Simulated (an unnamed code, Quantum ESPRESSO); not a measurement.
# Monolayer InSe: surface electronic structure, part 4 of 5

Aim: the bands that angle-resolved photoemission would see on monolayer InSe, and the vacuum level.

What experiments report for this system:
- Band energy, depth of valence band inversion: VBM (along Gamma-K) above the upper valence band at Gamma: 50 meV (micro-ARPES; exfoliated monolayer under graphene; 100 K; Noisy data; graphene-covered monolayer; inversion depth small compared with its uncertainty). “Indirect to direct gap crossover in two-dimensional InSe revealed by ARPES”, 2019, arxiv:1901.06943.

The unnamed code and Quantum ESPRESSO 7.5; DFT, PBEsol, plane-wave PAW, default files, scalar-relativistic (the session's first sound run).

So far, gap on the k-mesh (eV): step 2 (bands by layer, PBEsol) 1.62; step 3 (with spin–orbit coupling, PBEsol spin-orbit) 1.60; step 4 (the same cell in Quantum ESPRESSO) 1.60.

## (6) Projected DOS and spectra

Level of this step: DFT, PBEsol, plane waves, ultrasoft GBRV pseudopotentials, scalar-relativistic (Quantum ESPRESSO).

projwfc.x splits the states by atom and shell, which the spectra need, since each shell has its own cross section.

The input, projwfc.in:

```
&projwfc
  prefix = 'pes'
  outdir = './tmp'
  filpdos = 'pes'
  ngauss = 0
  degauss = 0.00882
  DeltaE = 0.05
  Emin = -30.07
  Emax = 11.93
/
```

Started as:

```
OMP_NUM_THREADS=1 mpirun -n 8 projwfc.x -in projwfc.in > projwfc.out
```

The log of the run:

```text
[banner, memory and clock lines left out]
Program PROJWFC v.7.5 starts

          URL

     ./tmp/pes.save/

     IMPORTANT: XC functional enforced from input :
     Exchange-correlation= PBESOL
                           (   1   4  10   8   0   0   0)
     Any further DFT definition will be discarded
     Please, verify this is what you really want

     negative rho (up, down):  3.584E-04 0.000E+00

     Gaussian broadening (read from input): ngauss,degauss=   0    0.008820

     Calling projwave ....
     one sub-group per band group will be used

     linear algebra parallelized on   4 procs

  Problem Sizes
  natomwfc =           26
  nx       =           13
  nbnd     =           27
  nkstot   =            7
  npwx     =         1020
  nkb      =           72

     Atomic states used for projection
     (read from pseudopotential files):

     state #   1: atom   1 (Se ), wfc  1 (l=0 m= 1)
     state #   2: atom   1 (Se ), wfc  2 (l=1 m= 1)
     state #   3: atom   1 (Se ), wfc  2 (l=1 m= 2)
     state #   4: atom   1 (Se ), wfc  2 (l=1 m= 3)
     state #   5: atom   2 (In ), wfc  1 (l=2 m= 1)
     state #   6: atom   2 (In ), wfc  1 (l=2 m= 2)
     state #   7: atom   2 (In ), wfc  1 (l=2 m= 3)
     state #   8: atom   2 (In ), wfc  1 (l=2 m= 4)
     state #   9: atom   2 (In ), wfc  1 (l=2 m= 5)
     state #  10: atom   2 (In ), wfc  2 (l=0 m= 1)
     state #  11: atom   2 (In ), wfc  3 (l=1 m= 1)
     state #  12: atom   2 (In ), wfc  3 (l=1 m= 2)
     state #  13: atom   2 (In ), wfc  3 (l=1 m= 3)
     state #  14: atom   3 (In ), wfc  1 (l=2 m= 1)
     state #  15: atom   3 (In ), wfc  1 (l=2 m= 2)
     state #  16: atom   3 (In ), wfc  1 (l=2 m= 3)
     state #  17: atom   3 (In ), wfc  1 (l=2 m= 4)
     state #  18: atom   3 (In ), wfc  1 (l=2 m= 5)
     state #  19: atom   3 (In ), wfc  2 (l=0 m= 1)
     state #  20: atom   3 (In ), wfc  3 (l=1 m= 1)
     state #  21: atom   3 (In ), wfc  3 (l=1 m= 2)
     state #  22: atom   3 (In ), wfc  3 (l=1 m= 3)
     state #  23: atom   4 (Se ), wfc  1 (l=0 m= 1)
     state #  24: atom   4 (Se ), wfc  2 (l=1 m= 1)
     state #  25: atom   4 (Se ), wfc  2 (l=1 m= 2)
     state #  26: atom   4 (Se ), wfc  2 (l=1 m= 3)

 k =   0.0000000000  0.0000000000  0.0000000000
==== e(   1) =   -15.28575 eV ====
     psi = 0.488*[#  14]+0.485*[#   5]+0.008*[#  23]+0.008*[#   1]+0.003*[#   2]
          +0.003*[#  24]+0.002*[#  11]+0.002*[#  20]
    |psi|^2 = 0.999
==== e(   2) =   -15.07320 eV ====
     psi = 0.177*[#  15]+0.177*[#  16]+0.175*[#   6]+0.175*[#   7]+0.073*[#  17]
          +0.073*[#  18]+0.070*[#   8]+0.070*[#   9]+0.002*[#   3]+0.002*[#   4]
          +0.002*[#  25]+0.002*[#  26]
    |psi|^2 = 0.999
==== e(   3) =   -15.07320 eV ====
     psi = 0.177*[#  15]+0.177*[#  16]+0.175*[#   6]+0.175*[#   7]+0.073*[#  17]
          +0.073*[#  18]+0.070*[#   8]+0.070*[#   9]+0.002*[#   3]+0.002*[#   4]
          +0.002*[#  25]+0.002*[#  26]
    |psi|^2 = 0.999
==== e(   4) =   -14.97514 eV ====
     psi = 0.262*[#  17]+0.262*[#  18]+0.200*[#   8]+0.200*[#   9]+0.023*[#   6]
          +0.023*[#   7]+0.010*[#  15]+0.010*[#  16]+0.003*[#  25]+0.003*[#  26]
          +0.002*[#   3]+0.002*[#   4]
    |psi|^2 = 0.999
==== e(   5) =   -14.97514 eV ====
     psi = 0.262*[#  17]+0.262*[#  18]+0.200*[#   8]+0.200*[#   9]+0.023*[#   6]
          +0.023*[#   7]+0.010*[#  15]+0.010*[#  16]+0.003*[#  25]+0.003*[#  26]
          +0.002*[#   3]+0.002*[#   4]
    |psi|^2 = 0.999
==== e(   6) =   -14.96944 eV ====
     psi = 0.209*[#   8]+0.209*[#   9]+0.144*[#  17]+0.144*[#  18]+0.079*[#  15]
          +0.079*[#  16]+0.066*[#   6]+0.066*[#   7]
    |psi|^2 = 0.999
==== e(   7) =   -14.96944 eV ====
     psi = 0.209*[#   8]+0.209*[#   9]+0.144*[#  17]+0.144*[#  18]+0.079*[#  15]
          +0.079*[#  16]+0.066*[#   6]+0.066*[#   7]
    |psi|^2 = 0.999
==== e(   8) =   -14.77638 eV ====
     psi = 0.234*[#   6]+0.234*[#   7]+0.231*[#  15]+0.231*[#  16]+0.017*[#   8]
          +0.017*[#   9]+0.017*[#  17]+0.017*[#  18]
    |psi|^2 = 1.000
==== e(   9) =   -14.77638 eV ====
     psi = 0.234*[#   6]+0.234*[#   7]+0.231*[#  15]+0.231*[#  16]+0.017*[#   8]
          +0.017*[#   9]+0.017*[#  17]+0.017*[#  18]
    |psi|^2 = 1.000
==== e(  10) =   -14.77291 eV ====
     psi = 0.440*[#   5]+0.437*[#  14]+0.042*[#  23]+0.041*[#   1]+0.013*[#  10]
          +0.013*[#  19]+0.005*[#   2]+0.005*[#  24]+0.002*[#  11]+0.002*[#  20]

    |psi|^2 = 1.000
==== e(  11) =   -13.92611 eV ====
     psi = 0.382*[#  23]+0.374*[#   1]+0.096*[#  19]+0.094*[#  10]+0.014*[#  20]
          +0.014*[#  11]+0.009*[#  14]+0.008*[#   5]+0.004*[#   2]+0.004*[#  24]

    |psi|^2 = 0.999
==== e(  12) =   -13.75537 eV ====
     psi = 0.347*[#   1]+0.338*[#  23]+0.056*[#   5]+0.055*[#  14]+0.054*[#  11]
          +0.053*[#  20]+0.048*[#  10]+0.046*[#  19]+0.001*[#   2]+0.001*[#  24]

    |psi|^2 = 0.999
==== e(  13) =    -6.72806 eV ====
     psi = 0.228*[#  10]+0.228*[#  19]+0.123*[#  11]+0.123*[#  20]+0.106*[#  24]
          +0.106*[#   2]+0.041*[#   1]+0.041*[#  23]
    |psi|^2 = 0.995
==== e(  14) =    -4.31557 eV ====
     psi = 0.292*[#   2]+0.292*[#  24]+0.161*[#  10]+0.160*[#  19]+0.042*[#   1]
          +0.042*[#  23]+0.004*[#   5]+0.004*[#  14]
    |psi|^2 = 0.996
==== e(  15) =    -1.75587 eV ====
     psi = 0.228*[#  25]+0.228*[#  26]+0.215*[#   3]+0.215*[#   4]+0.025*[#  21]
          +0.025*[#  22]+0.024*[#  12]+0.024*[#  13]+0.002*[#  17]+0.002*[#  18]
          +0.002*[#   8]+0.002*[#   9]
    |psi|^2 = 0.994
==== e(  16) =    -1.75587 eV ====
     psi = 0.228*[#  25]+0.228*[#  26]+0.215*[#   3]+0.215*[#   4]+0.025*[#  21]
          +0.025*[#  22]+0.024*[#  12]+0.024*[#  13]+0.002*[#  17]+0.002*[#  18]
          +0.002*[#   8]+0.002*[#   9]
    |psi|^2 = 0.994
[...]
+0.018*[#  13]+0.017*[#  21]+0.017*[#  22]+0.002*[#   8]+0.002*[#   9]
          +0.002*[#  17]+0.002*[#  18]+0.001*[#   6]+0.001*[#   7]+0.001*[#  15]
          +0.001*[#  16]
[...]
+0.018*[#  13]+0.017*[#  21]+0.017*[#  22]+0.002*[#   8]+0.002*[#   9]
          +0.002*[#  17]+0.002*[#  18]+0.001*[#   6]+0.001*[#   7]+0.001*[#  15]
          +0.001*[#  16]
[...]
+0.048*[#  19]+0.004*[#   5]+0.004*[#  14]
[...]
+0.058*[#  11]+0.052*[#  23]+0.051*[#   1]
[...]
+0.068*[#  23]+0.008*[#   2]+0.008*[#  24]
[...]
+0.023*[#   4]+0.023*[#  25]+0.023*[#  26]
[...]
+0.023*[#   4]+0.023*[#  25]+0.023*[#  26]
[...]
+0.001*[#  19]
[...]
+0.015*[#   4]+0.015*[#  25]+0.015*[#  26]
[...]
+0.002*[#  25]+0.002*[#  26]
[...]
+0.090*[#  16]+0.088*[#   6]+0.088*[#   7]
[...]
+0.002*[#   3]+0.002*[#   4]
[...]
+0.009*[#   1]+0.009*[#  23]+0.001*[#  10]+0.001*[#  19]
[...]
+0.022*[#   9]+0.021*[#  17]+0.021*[#  18]
[...]
+0.002*[#  24]
[...]
+0.002*[#  24]
[...]
+0.002*[#   3]+0.002*[#   4]+0.002*[#  25]+0.002*[#  26]
[...]
+0.003*[#  22]
[...]
+0.001*[#  19]+0.001*[#  23]
[...]
+0.002*[#  17]+0.002*[#  18]
[...]
+0.001*[#  16]
[...]
+0.003*[#   5]+0.003*[#  14]+0.002*[#   1]+0.002*[#  23]
[...]
+0.010*[#  22]
[...]
+0.011*[#  24]
[...]
+0.007*[#  24]
[...]
+0.005*[#  23]
[...]
psi = 0.002*[#  12]+0.002*[#  13]+0.002*[#  21]+0.002*[#  22]
[...]
+0.002*[#   2]+0.002*[#  24]
[...]
psi = 0.001*[#  11]+0.001*[#  20]
[...]
k =   0.0000000000  0.3849001795  0.0000000000
[...]
+0.001*[#  21]+0.001*[#  22]
[...]
+0.002*[#  11]+0.002*[#  20]
[...]
+0.004*[#   1]+0.003*[#  23]+0.002*[#  10]+0.002*[#  19]
[...]
+0.002*[#  25]+0.002*[#  26]
[...]
+0.003*[#   1]+0.003*[#  23]
[...]
+0.002*[#  10]+0.002*[#  19]
[...]
+0.003*[#   3]+0.003*[#   4]+0.003*[#  25]+0.003*[#  26]
[...]
+0.008*[#  22]
[...]
+0.004*[#  23]
[...]
+0.011*[#  26]
[...]
+0.002*[#  25]+0.002*[#  26]+0.002*[#  10]+0.002*[#  19]
[...]
+0.002*[#   4]+0.002*[#  25]+0.002*[#  26]+0.001*[#   1]
[...]
k =   0.0000000000 -0.5773502692  0.0000000000
[...]
+0.002*[#   3]+0.002*[#   4]+0.002*[#  25]+0.002*[#  26]
[...]
+0.009*[#  24]+0.009*[#   2]+0.009*[#  12]+0.009*[#  13]
[...]
psi = 0.005*[#  11]+0.005*[#  20]
[...]
k =   0.1666666667  0.2886751346  0.0000000000
[...]
+0.008*[#  23]+0.006*[#   1]+0.002*[#  19]+0.002*[#  10]
[...]
+0.003*[#   3]+0.003*[#   4]+0.003*[#  25]+0.003*[#  26]
[...]
+0.001*[#  12]+0.001*[#  13]+0.001*[#  21]+0.001*[#  22]
[...]
+0.008*[#   1]+0.008*[#  23]+0.005*[#  10]+0.005*[#  19]
[...]
k =   0.1666666667  0.4811252243  0.0000000000
[...]
+0.001*[#  11]+0.001*[#  17]+0.001*[#  18]+0.001*[#  20]
[...]
+0.003*[#  20]
[...]
+0.002*[#  22]
[...]
+0.015*[#   1]+0.016*[#  23]+0.005*[#  11]+0.005*[#  20]
[...]
+0.029*[#   2]+0.028*[#  24]+0.018*[#   1]+0.018*[#  23]
[...]
+0.002*[#  22]
[...]
+0.007*[#  19]
[...]
+0.001*[#  23]
[...]
k =   0.3333333333  0.5773502692  0.0000000000
[...]
+0.002*[#  24]
[...]
+0.002*[#  24]
[...]
+0.001*[#  20]
[...]
+0.003*[#  25]+0.003*[#  26]
[...]
+0.001*[#  21]+0.001*[#  22]
[...]
+0.031*[#  16]+0.029*[#   6]+0.029*[#   7]
[...]
+0.002*[#  25]+0.002*[#  26]
[...]
psi = 0.499*[#   5]+0.497*[#  14]+0.001*[#  11]+0.001*[#  20]
[...]
+0.027*[#  13]+0.021*[#  17]+0.021*[#  18]+0.020*[#   8]+0.020*[#   9]
          +0.018*[#  15]+0.018*[#  16]+0.017*[#   6]+0.017*[#   7]
[...]
+0.025*[#  13]+0.024*[#  15]+0.024*[#  16]+0.024*[#  21]+0.024*[#  22]
          +0.019*[#   8]+0.019*[#   9]+0.019*[#  17]+0.019*[#  18]
[...]
+0.091*[#   4]+0.002*[#   5]+0.002*[#  14]+0.001*[#  11]
[...]
+0.125*[#  26]+0.059*[#  20]+0.059*[#  11]
[...]
+0.098*[#  22]+0.096*[#  12]+0.096*[#  13]+0.001*[#   6]+0.001*[#   7]
          +0.001*[#  15]+0.001*[#  16]
[...]
+0.073*[#  13]+0.072*[#  21]+0.072*[#  22]+0.003*[#   6]+0.003*[#   7]
          +0.003*[#  15]+0.003*[#  16]
[...]
+0.057*[#  13]+0.023*[#   1]+0.023*[#  23]+0.001*[#   8]+0.001*[#   9]
          +0.001*[#  17]+0.001*[#  18]
[...]
+0.030*[#  22]+0.013*[#   1]+0.013*[#  23]+0.001*[#   8]+0.001*[#   9]
          +0.001*[#  17]+0.001*[#  18]
[...]
psi = 0.279*[#  11]+0.279*[#  20]+0.075*[#   3]+0.075*[#   4]+0.075*[#  25]
          +0.075*[#  26]+0.069*[#  10]+0.069*[#  19]+0.001*[#   5]+0.001*[#  14]

[...]
==== e(  20) =     1.26079 eV ====
     psi = 0.136*[#  12]+0.136*[#  13]+0.136*[#  21]+0.136*[#  22]+0.087*[#   3]
          +0.087*[#   4]+0.087*[#  25]+0.087*[#  26]+0.002*[#   6]+0.002*[#   7]
          +0.002*[#  15]+0.002*[#  16]
    |psi|^2 = 0.900
==== e(  21) =     1.98395 eV ====
     psi = 0.291*[#  10]+0.291*[#  19]+0.086*[#   3]+0.086*[#   4]+0.086*[#  25]
          +0.086*[#  26]+0.015*[#  11]+0.015*[#  20]
    |psi|^2 = 0.959
==== e(  22) =     2.79692 eV ====
     psi = 0.136*[#  12]+0.136*[#  13]+0.135*[#  21]+0.135*[#  22]+0.128*[#   2]
          +0.128*[#  24]+0.031*[#   1]+0.031*[#  23]
    |psi|^2 = 0.864
==== e(  23) =     3.79718 eV ====
     psi = 0.144*[#  12]+0.144*[#  13]+0.144*[#  21]+0.144*[#  22]+0.065*[#   3]
          +0.065*[#   4]+0.065*[#  25]+0.065*[#  26]
    |psi|^2 = 0.838
==== e(  24) =     5.23137 eV ====
     psi = 0.203*[#  20]+0.203*[#  11]+0.107*[#  19]+0.107*[#  10]+0.079*[#  25]
          +0.079*[#  26]+0.079*[#   3]+0.079*[#   4]
    |psi|^2 = 0.937
==== e(  25) =     6.34208 eV ====
     psi = 0.162*[#  21]+0.162*[#  22]+0.162*[#  12]+0.162*[#  13]+0.067*[#   2]
          +0.067*[#  24]+0.041*[#   1]+0.041*[#  23]
    |psi|^2 = 0.863
==== e(  26) =     6.34531 eV ====
     psi = 0.189*[#  11]+0.188*[#  20]+0.022*[#   3]+0.022*[#   4]+0.022*[#  25]
          +0.022*[#  26]+0.001*[#  10]+0.001*[#  19]
    |psi|^2 = 0.468
==== e(  27) =     6.79103 eV ====

    |psi|^2 = 0.002

Lowdin Charges:

     Atom #   1: total charge =   6.1744, s =  1.8010,
     Atom #   1: total charge =   6.1744, p =  4.3734, pz=  1.5604, px=  1.4065, py=  1.4065,
     Atom #   1: total charge =   6.1744, d =  0.0000, dz2=  0.0000, dxz=  0.0000, dyz=  0.0000, dx2-y2=  0.0000, dxy=  0.0000,
     Atom #   2: total charge =  12.7798, s =  1.1459,
     Atom #   2: total charge =  12.7798, p =  1.6532, pz=  0.6654, px=  0.4939, py=  0.4939,
     Atom #   2: total charge =  12.7798, d =  9.9806, dz2=  1.9948, dxz=  1.9956, dyz=  1.9956, dx2-y2=  1.9973, dxy=  1.9973,
     Atom #   3: total charge =  12.7797, s =  1.1458,
     Atom #   3: total charge =  12.7797, p =  1.6534, pz=  0.6655, px=  0.4940, py=  0.4940,
     Atom #   3: total charge =  12.7797, d =  9.9806, dz2=  1.9948, dxz=  1.9956, dyz=  1.9956, dx2-y2=  1.9973, dxy=  1.9973,
     Atom #   4: total charge =   6.1743, s =  1.8008,
     Atom #   4: total charge =   6.1743, p =  4.3735, pz=  1.5607, px=  1.4064, py=  1.4064,
     Atom #   4: total charge =   6.1743, d =  0.0000, dz2=  0.0000, dxz=  0.0000, dyz=  0.0000, dx2-y2=  0.0000, dxy=  0.0000,
     Spilling Parameter:   0.0024
```

This step gave:

* gap from the DOS mesh: 1.6 eV
* share of occupied states in no projected shell: 0.0021 of the occupied states in the window

The DOS has structure finer than the step of the table below, so its rows give means over 1 eV, whole bins alone (the curve runs from -14.5 to 5.91 eV). Peaks (eV: height): total -13.7: 34.9, -11.4: 6.71, -1.5: 7.54, 5.3: 10.2; Se 4p -2.7: 2.59, -2.2: 3.56, -1.5: 6.12, -0.8: 3.34; In 5p -2.7: 1.75, 2.7: 1.73, 4.3: 3.56, 5.3: 5.66; Se 4s -14.1: 1.49, -12.3: 1.44, -11.8: 2.65, -11.4: 4.82; In 5s -5.5: 2.44, -4.7: 1.14, 2.6: 1.16, 3.0: 1.85.

The DOS by E, zero at the valence-band maximum; means over each step; values in states/eV/cell:

```tsv
E (eV)	total	Se 4p	In 5p	Se 4s	In 5s	In 4d
-13	3.32	0.00858	0.0132	0.0990	0.0256	3.17
-12	2.35	0.0283	0.226	1.62	0.157	0.315
-11	1.53	0.00525	0.159	1.10	0.0237	0.244
-10	0	0	0	0	0	0
-9	0	0	0	0	0	0
-8	0	0	0	0	0	0
-7	0	0	0	0	0	0
-6	0.782	0.278	0.0349	0.0184	0.442	0.00354
-5	2.15	0.824	0.252	0.0974	0.954	0.00829
-4	0.682	0.350	0.0589	0.0457	0.219	0.00408
-3	1.86	1.06	0.547	0.0613	0.178	0.00842
-2	3.78	2.77	0.859	0.0408	0.0664	0.0273
-1	3.57	2.58	0.808	0.0256	0.114	0.0272
0	1.18	0.779	0.284	0.00829	0.0886	0.00753
1	0.00923	0.00318	0.00108	9.5e-4	0.00362	0
2	0.751	0.232	0.272	0.0364	0.155	0.00290
3	3.15	1.06	0.854	0.0847	0.943	0.00903
4	1.85	0.318	1.10	0.0740	0.0850	0.00454
5	4.01	0.739	2.18	0.0732	0.239	0.00678
```

[end of part 4 of 5]

[Logs are printed without paths, hosts, clocks, repeated set-up lines and the standing remarks that a program may print on its own settings, such as how far it seeks lower states.]

[Hosts, paths, dates, database ids (printed as entryN), source tags and the programs' standing remarks are cut or masked in the printed files.]

[Maps of the electrostatic potential energy from the unnamed code leave out the sawtooth potential of an applied field or a dipole correction, so their vacuum need not be flat; work functions include it.]
